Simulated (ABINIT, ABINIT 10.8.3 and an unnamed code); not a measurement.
## Excitons of CdTe (F-43m) on ever denser meshes

Aim: the absorption spectrum of CdTe (F-43m) with electron-hole interaction, and what each part of the kernel does.

Program: ABINIT 10.8.3 and the unnamed code. Level of theory: PBE and many-body steps on it, plane waves. Results are calculated unless marked as measured.

## 1. The structure

It takes space group F-43m (No. 216, cubic). Conventional cell: a = 6.480 Å, b = 6.480 Å, c = 6.480 Å, α = 90.00°, β = 90.00°, γ = 90.00°. Nearest to Cd lie 4 Te at 2.81 Å. Te has 4 Cd at 2.81 Å nearest. Farther neighbours and most contacts between anions are not listed.

The cell and positions come from the Crystallography Open Database and are kept as given unless a step says otherwise. Spin-orbit coupling is left out unless a step names it.

## 2. Empty states on the mesh, 4×4×4 mesh, 167 bands

This step: ABINIT 10.8.3; DFT, PBE, plane waves, norm-conserving pseudopotentials.

The sums over transitions need many empty states on a uniform mesh; this step solves for them.

run.abi reads:

```
acell 3*1.0 Angstrom
rprim 
  0.000000000000 3.240000000000 3.240000000000
  3.240000000000 0.000000000000 3.240000000000
  3.240000000000 3.240000000000 0.000000000000
ntypat 2
znucl 48 52
natom 2
typat 1 2
xred 
  0.000000000000 0.000000000000 0.000000000000
  0.250000000000 0.250000000000 0.250000000000
pp_dirpath "pseudos"
pseudos "Cd.upf, Te.upf"
ecut 47
ngkpt 4 4 4
nshiftk 1
shiftk 0 0 0
kptopt 1
chksymbreak 0
iscf -2
irdden 1
istwfk *1
nband 167
nbdbuf 14
tolwfr 1e-09
nstep 60
prtvol 0
indata_prefix "in"
outdata_prefix "out"
tmpdata_prefix "tmp"
```

Started as:

```console
$ OMP_NUM_THREADS=1 mpirun -n 8 abinit run.abi > log
```

Numbers of over 12 decimals in the logs are rounded to 6 here.

What it wrote:

```text
.Version 10.8.3 of ABINIT. v10.8.2 released Aug 2026.

 Symmetries : space group F-4 3 m (#216); Bravais cF (face-center cubic)
[... echo of the input left out ...]
== DATASET  1 ==================================================================
-   mpi_nproc: 8, omp_nthreads: 1 (-1 if OMP is not activated)

--- !DatasetInfo
iteration_state: {dtset: 1, }
dimensions: {natom: 2, nkpt: 8, mband: 167, nsppol: 1, nspinor: 1, nspden: 1, mpw: 7120, }
cutoff_energies: {ecut:  47.0, pawecutdg:  -1.0, }
[...]
3.05118    3.05118    3.05118    3.07157    3.07157    3.10437    3.10437    3.10437
   3.19280    3.22245    3.22245    3.23666    3.23666    3.23666    3.27229    3.27229
   3.27229    3.31980    3.40087    3.40124    3.40221    3.41764    3.42728
 prteigrs : prtvol=0 or 1, do not print more k-points.

== END DATASET(S) ==============================================================
================================================================================

 -outvars: echo values of variables after computation  --------
            nband         167
             nkpt           8
          spgroup         216
 [... the other variables as echoed above ...]

 Calculation completed.
```

Elapsed: 1.8 min, on 8 MPI ranks of Arm Neoverse N1, shared host; peak memory 0.83 GiB.

This step gave:

```yaml
gap: 0.7704 eV
k_of_the_valence_top: 0, 0, 0
k_of_the_conduction_bottom: 0, 0, 0
least_direct_gap: 0.7704 eV
k_points_computed: 8
lowest_point_of_the_top_converged_band_above_the_valence_top: 79.6662 eV
```

On this mesh the gap is 0.770 eV.

The density comes from a self-consistent run that is not shown.

## 3. Screening, 4×4×4 mesh, 153 bands, screening to 149.7 eV

The RPA dielectric matrix is built and inverted for each q.

This step: RPA screening on PBE, plane waves, norm-conserving pseudopotentials.

Changes to run.abi since step 2:

```diff
@@ -20,10 +20,11 @@
 chksymbreak 0
-iscf -2
-irdden 1
 istwfk *1
-nband 167
-nbdbuf 14
-tolwfr 1e-09
-nstep 60
-prtvol 0
+occopt 1
+irdwfk 1
+optdriver 3
+nband 153
+ecuteps 5.5
+inclvkb 2
+awtr 1
+symchi 1
 indata_prefix "in"
```

What it wrote:

```text
.Version 10.8.3 of ABINIT. v10.8.2 released Aug 2026.

 Symmetries : space group F-4 3 m (#216); Bravais cF (face-center cubic)
[... echo of the input left out ...]
== DATASET  1 ==================================================================
-   mpi_nproc: 8, omp_nthreads: 1 (-1 if OMP is not activated)

--- !DatasetInfo
iteration_state: {dtset: 1, }
dimensions: {natom: 2, nkpt: 8, mband: 153, nsppol: 1, nspinor: 1, nspden: 1, mpw: 7120, }
cutoff_energies: {ecut:  47.0, pawecutdg:  -1.0, }
[...]
--------------------------------------------------------------------------------
[... chi0 elements left out ...]
 For q-point:  0.000010 0.000020 0.000030
  dielectric constant =  25.8255
  dielectric constant without local fields =  27.0537

  Average fulfillment of the sum rule on Im[epsilon] for q-point    1 :     64.53  [%]
[... wings left out ...]
  q-point number  2        q = ( 0.250000, 0.000000, 0.000000) [r.l.u.]
--------------------------------------------------------------------------------
[... chi0 elements left out ...]
  Average fulfillment of the sum rule on Im[epsilon] for q-point    2 :     75.06  [%]

 [... 6 further q-points ...]
```

Wall time 3 min (8 MPI ranks); peak memory 3 GiB.

Numbers from this step:

- ε∞ with local fields, on this mesh, along the program's q direction: 25.83
- the same without local fields: 27.05
- plasma frequency: 29.86 eV
- plane waves in the screening matrix: 283

Local fields lower ε∞ by 5 %.

## 4. Self-energy, 4×4×4 mesh, 153 bands, screening to 149.7 eV

The self-energy is evaluated for the states that the input lists, and the levels follow from it, in one-shot runs by the linearised quasiparticle equation.

This step: G0W0 on PBE, plane waves, norm-conserving pseudopotentials.

Changes to run.abi since step 3:

```diff
@@ -23,8 +23,15 @@
 irdwfk 1
-optdriver 3
+optdriver 4
 nband 153
+gwcalctyp 0
+ecutsigx 47
+symsigma 1
+nkptgw 1
+kptgw 
+  0.0000000000 0.0000000000 0.0000000000
+bdgw 
+  20 26
 ecuteps 5.5
-inclvkb 2
-awtr 1
-symchi 1
+irdscr 1
+ppmodel 1
 indata_prefix "in"
```

What it wrote:

```text
.Version 10.8.3 of ABINIT. v10.8.2 released Aug 2026.

 Symmetries : space group F-4 3 m (#216); Bravais cF (face-center cubic)
[... echo of the input left out ...]
== DATASET  1 ==================================================================
-   mpi_nproc: 8, omp_nthreads: 1 (-1 if OMP is not activated)

--- !DatasetInfo
iteration_state: {dtset: 1, }
dimensions: {natom: 2, nkpt: 8, mband: 153, nsppol: 1, nspinor: 1, nspden: 1, mpw: 7120, }
cutoff_energies: {ecut:  47.0, pawecutdg:  -1.0, }
[...]
24  10.016 -10.133  -5.910  -4.073   0.817  -0.224 -10.011   0.122  10.138
       25  10.016 -10.133  -5.910  -4.073   0.817  -0.224 -10.011   0.122  10.138
       26  10.016 -10.133  -5.910  -4.073   0.817  -0.224 -10.011   0.122  10.138

== END DATASET(S) ==============================================================
================================================================================

 -outvars: echo values of variables after computation  --------
           etotal      0.0000000000E+00
            nband         153
             nkpt           8
          spgroup         216
 [... the other variables as echoed above ...]

 Calculation completed.
```

Elapsed: 15 s, on 8 MPI ranks; peak memory 2 GiB.

Numbers from this step:

* G0W0 gap on the points computed: 1.534 eV
* starting gap on the mesh: 0.7704 eV
* k of the valence top: 0, 0, 0
* k of the conduction bottom: 0, 0, 0
* least direct G0W0 gap on the computed points: 1.534 eV

The gap on the mesh goes from 0.77 eV to 1.53 eV, a correction of +0.76 eV.

The gap opens by 0.764 eV; the next steps shift the empty bands rigidly by 0.764 eV.

## 5. Excitons

Light makes an electron and a hole together. The Bethe-Salpeter equation adds their screened attraction and their exchange, in a window of bands around the gap.

This step: Bethe-Salpeter equation on PBE with a scissors shift, plane waves, norm-conserving pseudopotentials.

Changes to run.abi since step 4:

```diff
@@ -23,15 +23,17 @@
 irdwfk 1
-optdriver 4
-nband 153
-gwcalctyp 0
-ecutsigx 47
-symsigma 1
-nkptgw 1
-kptgw 
-  0.0000000000 0.0000000000 0.0000000000
-bdgw 
-  20 26
-ecuteps 5.5
+optdriver 99
+bs_calctype 1
+mbpt_sciss 0.764 eV
+bs_loband 20
+nband 26
+bs_exchange_term 1
+bs_coulomb_term 11
+bs_coupling 0
+bs_algorithm 1
+bs_freq_mesh 0 8 0.05 eV
+zcut 0.15 eV
+ecuteps 4
+ecutwfn 23.5
+inclvkb 2
 irdscr 1
-ppmodel 1
 indata_prefix "in"
```

What it wrote:

```text
.Version 10.8.3 of ABINIT. v10.8.2 released Aug 2026.

 Symmetries : space group F-4 3 m (#216); Bravais cF (face-center cubic)
[... echo of the input left out ...]
== DATASET  1 ==================================================================
-   mpi_nproc: 8, omp_nthreads: 1 (-1 if OMP is not activated)

--- !DatasetInfo
iteration_state: {dtset: 1, }
dimensions: {natom: 2, nkpt: 8, mband: 26, nsppol: 1, nspinor: 1, nspden: 1, mpw: 2525, }
cutoff_energies: {ecut:  23.5, pawecutdg:  -1.0, }
electrons: {nelect:   4.40000000E+01, charge:   0.00000000E+00, occopt:   1.00000000E+00, tsmear:   1.00000000E-02, }

 Exciton: Calculation of dielectric properties by solving the Bethe-Salpeter equation
 in frequency domain and reciprocal space on a transitions basis set.
 Based on a program developed by L. Reining, V. Olevano, F. Sottile,
 S. Albrecht, and G. Onida. Incorporated in ABINIT by M. Giantomassi.

.Using double precision arithmetic ; gwpc =  8

[... cell and pseudopotentials left out ...]
--------------------------------------------------------------------------------

 ==== K-mesh for the wavefunctions ====
 Number of points in the irreducible wedge :     8
[... list of points left out ...]
 Together with 24 symmetry operations and time-reversal symmetry
 yields    64 points in the full Brillouin Zone.

 ==== Q-mesh for the screening function ====
 Number of points in the irreducible wedge :     8
[... list of points left out ...]
 Together with 24 symmetry operations and time-reversal symmetry
 yields    64 points in the full Brillouin Zone.

 vcoul_init : cutoff-mode = AUXILIARY_FUNCTION
 q-points for optical limit:   1
     1)      0.000010    0.000020    0.000030
 setmesh: FFT mesh size selected  =    27x   27x   27
          total number of points  =        19683

 ==== Fundamental parameters for the solution of the Bethe-Salpeter equation: ====
 Algorithm: Direct diagonalization.
 Dimension of the v, W matrices,  npweps  = 169
 Cutoff for the wavefunctions,    npwwfn  = 2445
 Number of k-points in the IBZ,   nkibz   = 8
 Highest empty band included,     nband   = 26
 === Spin UP ===
 Number of resonant transitions          768
 Lowest occupied state                   20
 Highest occupied state                  22
 Lowest unoccupied state                 23
 Highest unoccupied state                26
 Minimum frequency [eV]           Emin    =   0.00
 Maximum frequency [eV]           Emax    =   8.00
 Frequency step [eV]              dE      =   0.05
 Lorentzian broadening [eV]       eta     =   0.15
 RPA L0 with KS energies and KS wavefunctions
 Scissors operator energy [eV] =          0.76
 Local fields effects (v term) included
 Excitonic effects (W term) included
 Full W_GG' included
 W is read from an external SCR file
 Resonant-only calculation (Hermitian case)

 Calculating epsilon_Macro(q-->0,w), along the following directions:
 q = (  1.125209  0.000000  0.000000) [r.l.u.]
 q = (  0.000000  1.125209  0.000000) [r.l.u.]
 q = (  0.000000  0.000000  1.125209) [r.l.u.]
 q = (  0.000000  0.974460  0.974460) [r.l.u.]
 q = (  0.974460  0.000000  0.974460) [r.l.u.]
 q = (  0.974460  0.974460  0.000000) [r.l.u.]
 Number of electrons calculated from density =   43.9149; Expected =   44.0000
 average of density, n =  0.095664
 r_s =    1.3564
 omega_plasma =   29.8353 [eV]

. Writing resonant excitonic Hamiltonian on file out_BSR; file size=   0.00 [Gb].
 Direct diagonalization of the resonant excitonic Hamiltonian, Matrix size= 768
. Using LAPACK sequential version.
 Excitonic eigenvalues in eV up to n=   32
   1.44067   1.44118   1.44202   3.00551   3.01481   3.01496   3.07048   3.07573
   3.07587   3.09596   3.09598   3.11196   3.11225   3.11233   3.11430   3.11431
   3.11590   3.11611   3.11622   3.27312   3.27330   3.28532   3.28637   3.28651
   3.28758   3.28911   3.28923   4.58142   4.58695   4.58921   4.60350   4.60621

 First excitonic eigenvalue=    1.44 [eV]
 Last  excitonic eigenvalue=   14.14 [eV]

 GW  direct gap       1.53  0.00 [eV]
 EXC direct gap       1.44  0.00 [eV]
 EXC binding energy   0.09  0.00 [eV]

 Excitonic eigenvalues up to the GW energy gap [eV]
  1 (  1.44  0.00)
  2 (  1.44  0.00)
  3 (  1.44  0.00)

 Macroscopic dielectric function:
 omega [eV] <KS_RPA_nlf>  <GW_RPA_nlf>  <BSE>
   0.0000  25.8410   0.0000  16.6181   0.0000  18.3861   0.0000
   0.0500  25.8973   0.3953  16.6274   0.0576  18.3986   0.0781
   0.1000  26.0681   0.8081  16.6553   0.1159  18.4362   0.1572
   0.1500  26.3587   1.2581  16.7021   0.1755  18.4994   0.2383
   0.2000  26.7788   1.7690  16.7683   0.2371  18.5890   0.3226
   0.2500  27.3420   2.3722  16.8547   0.3014  18.7060   0.4112
   0.3000  28.0661   3.1111  16.9622   0.3695  18.8519   0.5057
   0.3500  28.9729   4.0493  17.0920   0.4422  19.0287   0.6075
   0.4000  30.0843   5.2831  17.2457   0.5206  19.2388   0.7186
   0.4500  31.4126   6.9626  17.4252   0.6062  19.4851   0.8413

 Writing KS-RPA macroscopic dielectric function without local fields to file: out_RPA_NLF_MDF
 Writing GW-RPA macroscopic dielectric function without local fields to file: out_GW_NLF_MDF
 Writing EXC Macroscopic dielectric function to file: out_EXC_MDF

== END DATASET(S) ==============================================================
================================================================================

 -outvars: echo values of variables after computation  --------
           etotal      0.0000000000E+00
            nband          26
             nkpt           8
          spgroup         216
 [... the other variables as echoed above ...]

 Calculation completed.
```

The job ended after 51 s (8 MPI ranks; peak memory 0.78 GiB).

This step gave:

```
direct gap of the transition levels                            : 1.534 eV
transitions in the window                                      : 768
first strong exciton (over a fiftieth of the strongest listed) : 1.441 eV
lowest state                                                   : 1.441 eV
binding of the lowest state below the direct gap               : 0.09333 eV
Coulomb term of one mesh cell                                  : 0.09698 eV
```

The binding is 0.96 times the screened Coulomb term of one mesh cell (0.10 eV), so it is not shown settled.

The lowest state lies at 1.441 eV, 0.093 eV under the direct gap.

Lines within 3 meV are set at the lowest of them, and the highest group, which the list may cut short, is left out. Lines of the exciton spectrum (strongest = 100):

| position (eV) | lines merged | oscillator strength, relative |
| --- | --- | --- |
| 1.441 | 3 | 100 |
| 3.006 | 1 | 25 |
| 3.015 | 2 | 46 |
| 3.071 | 1 | 0.0 |
| 3.076 | 2 | 0.2 |
| 3.096 | 2 | 0.1 |

The ε₂ has structure finer than the step of the table below, so its rows give means over 0.25 eV, whole bins alone (the curve runs from 0 to 7.95 eV). Peaks (eV: height): BSE 1.450: 47.5, 3.000: 35.3, 5.000: 20.6; no electron-hole interaction 1.550: 41.2, 3.200: 30.2, 5.150: 29.5, 6.350: 9.74; Kohn-Sham, no shift 0.750: 40.5, 2.450: 30.0, 4.350: 29.5, 5.600: 9.83.

Mean over the three Cartesian directions of q; broadening 0.15 eV; transition window only. Limits: finite bands, cutoff and mesh; no spin-orbit coupling; exciton not shown settled in the k mesh. The ε₂ by photon energy; means over each step:

| photon energy (eV) | BSE | no electron-hole interaction | Kohn-Sham, no shift |
| --- | --- | --- | --- |
| 0.25 | 0.419 | 0.306 | 2.55 |
| 0.50 | 1.00 | 0.714 | 10.7 |
| 0.75 | 2.13 | 1.44 | 33.4 |
| 1.00 | 5.33 | 3.22 | 14.3 |
| 1.25 | 20.7 | 10.4 | 4.31 |
| 1.50 | 36.7 | 33.3 | 2.50 |
| 1.75 | 10.7 | 15.8 | 2.52 |
| 2.00 | 4.16 | 4.72 | 4.39 |
| 2.25 | 3.06 | 2.69 | 14.5 |
| 2.50 | 4.06 | 2.61 | 26.4 |
| 2.75 | 10.7 | 4.29 | 11.7 |
| 3.00 | 29.5 | 13.5 | 4.06 |
| 3.25 | 15.9 | 26.7 | 2.77 |
| 3.50 | 5.77 | 12.6 | 3.41 |
| 3.75 | 2.94 | 4.28 | 8.20 |
| 4.00 | 2.72 | 2.83 | 18.0 |
| 4.25 | 4.61 | 3.35 | 22.6 |
| 4.50 | 14.1 | 7.70 | 22.0 |
| 4.75 | 17.0 | 17.8 | 8.47 |
| 5.00 | 18.5 | 21.9 | 3.84 |
| 5.25 | 10.9 | 22.8 | 3.48 |
| 5.50 | 4.78 | 9.01 | 7.19 |
| 5.75 | 2.83 | 3.96 | 7.52 |
| 6.00 | 3.01 | 3.45 | 7.07 |
| 6.25 | 6.02 | 6.92 | 3.88 |
| 6.50 | 5.02 | 7.68 | 5.31 |
| 6.75 | 4.88 | 7.17 | 4.61 |
| 7.00 | 3.10 | 3.99 | 2.91 |
| 7.25 | 4.93 | 5.17 | 2.30 |
| 7.50 | 3.93 | 4.80 | 2.43 |
| 7.75 | 2.82 | 2.96 | 2.54 |

## 6. Triplet (no exchange term)

Changes to run.abi since step 5:

```diff
@@ -27,4 +27,4 @@
 bs_loband 20
-nband 26
-bs_exchange_term 1
+nband 24
+bs_exchange_term 0
 bs_coulomb_term 11
@@ -32,3 +32,3 @@
 bs_algorithm 1
-bs_freq_mesh 0 8 0.05 eV
+bs_freq_mesh 0 6 0.05 eV
 zcut 0.15 eV
```

What it wrote:

```text
.Version 10.8.3 of ABINIT. v10.8.2 released Aug 2026.

 Symmetries : space group F-4 3 m (#216); Bravais cF (face-center cubic)
[... echo of the input left out ...]
== DATASET  1 ==================================================================
-   mpi_nproc: 8, omp_nthreads: 1 (-1 if OMP is not activated)

--- !DatasetInfo
iteration_state: {dtset: 1, }
dimensions: {natom: 2, nkpt: 8, mband: 24, nsppol: 1, nspinor: 1, nspden: 1, mpw: 2525, }
cutoff_energies: {ecut:  23.5, pawecutdg:  -1.0, }
electrons: {nelect:   4.40000000E+01, charge:   0.00000000E+00, occopt:   1.00000000E+00, tsmear:   1.00000000E-02, }

 Exciton: Calculation of dielectric properties by solving the Bethe-Salpeter equation
 in frequency domain and reciprocal space on a transitions basis set.
 Based on a program developed by L. Reining, V. Olevano, F. Sottile,
 S. Albrecht, and G. Onida. Incorporated in ABINIT by M. Giantomassi.

.Using double precision arithmetic ; gwpc =  8

[... cell and pseudopotentials left out ...]
--------------------------------------------------------------------------------

 ==== K-mesh for the wavefunctions ====
 Number of points in the irreducible wedge :     8
[... list of points left out ...]
 Together with 24 symmetry operations and time-reversal symmetry
 yields    64 points in the full Brillouin Zone.

 ==== Q-mesh for the screening function ====
 Number of points in the irreducible wedge :     8
[... list of points left out ...]
 Together with 24 symmetry operations and time-reversal symmetry
 yields    64 points in the full Brillouin Zone.

 vcoul_init : cutoff-mode = AUXILIARY_FUNCTION
 q-points for optical limit:   1
     1)      0.000010    0.000020    0.000030
 setmesh: FFT mesh size selected  =    27x   27x   27
[...]
q = (  0.974460  0.974460  0.000000) [r.l.u.]
 Number of electrons calculated from density =   43.9149; Expected =   44.0000
 average of density, n =  0.095664
 r_s =    1.3564
 omega_plasma =   29.8353 [eV]

. Writing resonant excitonic Hamiltonian on file out_BSR; file size=   0.00 [Gb].
 Direct diagonalization of the resonant excitonic Hamiltonian, Matrix size= 384
. Using LAPACK sequential version.
 Excitonic eigenvalues in eV up to n=   32
   1.42741   1.42794   1.42876   2.96254   2.97512   2.97541   3.06368   3.06451
   3.06467   3.07613   3.07622   3.11107   3.11111   3.11196   3.11211   3.11223
   3.11225   3.11257   3.11260   3.26654   3.26672   3.28101   3.28327   3.28349
   3.28614   3.28624   3.28638   4.50678   4.52678   4.52785   4.58058   4.58426

 First excitonic eigenvalue=    1.43 [eV]
 Last  excitonic eigenvalue=   10.31 [eV]

 GW  direct gap       1.53  0.00 [eV]
 EXC direct gap       1.43  0.00 [eV]
 EXC binding energy   0.11  0.00 [eV]

 Excitonic eigenvalues up to the GW energy gap [eV]
  1 (  1.43  0.00)
  2 (  1.43  0.00)
  3 (  1.43  0.00)

 Macroscopic dielectric function:
 omega [eV] <KS_RPA_nlf>  <GW_RPA_nlf>  <BSE>
   0.0000  25.0203   0.0000  15.8855   0.0000  18.0496   0.0000
   0.0500  25.0765   0.3949  15.8948   0.0574  18.0625   0.0808
   0.1000  25.2471   0.8075  15.9225   0.1154  18.1014   0.1626
[...]
0.4000  29.2601   5.2805  16.5108   0.5188  18.9320   0.7453
   0.4500  30.5875   6.9597  16.6896   0.6042  19.1872   0.8732

 Writing KS-RPA macroscopic dielectric function without local fields to file: out_RPA_NLF_MDF
 Writing GW-RPA macroscopic dielectric function without local fields to file: out_GW_NLF_MDF
 Writing EXC Macroscopic dielectric function to file: out_EXC_MDF

== END DATASET(S) ==============================================================
================================================================================

 -outvars: echo values of variables after computation  --------
           etotal      0.0000000000E+00
            nband          24
             nkpt           8
          spgroup         216
 [... the other variables as echoed above ...]

 Calculation completed.
```

Wall time 16 s (8 MPI ranks); peak memory 0.75 GiB; 2.1 min of CPU time.

The lowest triplet lies at 1.427 eV; without spin-orbit coupling triplets are dark, so no spectrum is read.

[end of part 1 of 3]

[Paths, hosts, dates, memory and timing lines, banners, echoed tables and standing remarks are left out of the program output.]

[Logs are printed without paths, hosts, clocks, repeated set-up lines and the standing remarks that a program may print on its own settings, such as how far it seeks lower states.]

[Runs of the session that timed out or met a known fault of the program may be left out.]

[Hosts, paths, dates, database ids (printed as entryN), source tags and the programs' standing remarks are cut or masked in the printed files.]

[G0W0 gaps are taken among the corrected bands and points alone; a level outside them can change the order at an edge.]

[Where the unnamed code stands beside ABINIT at settings called matched, ABINIT's density can come from a denser mesh and the files from another edition; pairs whose starting gaps differed by over 0.03 eV were left out, so agreement reads better than it is.]
